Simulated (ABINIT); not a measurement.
CsCaBr3 (Pm-3m), treated twice.

```
Cs Ca Br
1.0
     5.70867    0.00000    0.00000
     0.00000    5.70867    0.00000
     0.00000    0.00000    5.70867
Cs Ca Br
1 1 3
Direct
  0.00000 0.00000 0.00000
  0.50000 0.50000 0.50000
  0.50000 0.00000 0.50000
  0.00000 0.50000 0.50000
  0.50000 0.50000 0.00000
```

The cell and positions are those that the Materials Project relaxed with its own functionals (PBE, PBE+U or r2SCAN), kept fixed. Spin-orbit coupling is left out unless a run names it.

The first (ABINIT, G0W0 on LDA, norm-conserving files, 2×2×2 mesh, 246 bands, screening to 130.6 eV, Godby-Needs plasmon pole) moved the gap on the mesh from 4.08 eV to 6.32 eV.

**Question.** What gap does the second give (ABINIT, evGW on LDA, norm-conserving files, 2×2×2 mesh, 246 bands, screening to 130.6 eV, Godby-Needs plasmon pole, carried to self-consistency)?

7.22 eV, that is +0.90 eV from the first. Updating W too weakens the screening and widens the gap further.

The 2×2×2 mesh is coarse for this cell, which bears on the long-range parts of exchange and screening.

This is the ideal cubic cell; many perovskites, halides above all, are cubic only on average, and local tilts or off-centring can widen the gap.

Wall times in the study that this comes from, which may hold more runs than are used here (ABINIT, LDA, CsCaBr3, 5 atoms, cutoff 30 Ha), all on 4 MPI ranks of Arm Neoverse V1, shared host:

| run | k-mesh | bands | screening cutoff | frequencies | runs | wall time |
| --- | --- | --- | --- | --- | --- | --- |
| SCF | 4×4×4 | – | – | – | 1 | 46 s |
| states at fixed density | 2×2×2 | 270 | – | – | 1 | 3.4 min |
| screening | 2×2×2 | 246 | 4.8 Ha | plasmon pole | 1 | 83 s |
| G0W0 self-energy | 2×2×2 | 246 | 4.8 Ha | plasmon pole | 1 | 63 s |
| screening, one cycle | 2×2×2 | 246 | 4.8 Ha | plasmon pole | 6 | 34 to 50 s each |
| evGW self-energy, one cycle | 2×2×2 | 246 | 4.8 Ha | plasmon pole | 3 | 7.9 to 8.1 min each |

Each time is that of one step. Some steps read the files of earlier runs, which need not all be listed here.

[Paths, hosts, dates, memory and timing lines, banners, echoed tables and standing remarks are left out of the program output.]

[Logs are printed without paths, hosts, clocks, repeated set-up lines and the standing remarks that a program may print on its own settings, such as how far it seeks lower states.]

[Runs of the session that timed out or met a known fault of the program may be left out.]

[Hosts, paths, dates, database ids (printed as entryN), source tags and the programs' standing remarks are cut or masked in the printed files.]

[G0W0 gaps are taken among the corrected bands and points alone; a level outside them can change the order at an edge.]

[Where the unnamed code stands beside ABINIT at settings called matched, ABINIT's density can come from a denser mesh and the files from another edition; pairs whose starting gaps differed by over 0.03 eV were left out, so agreement reads better than it is.]
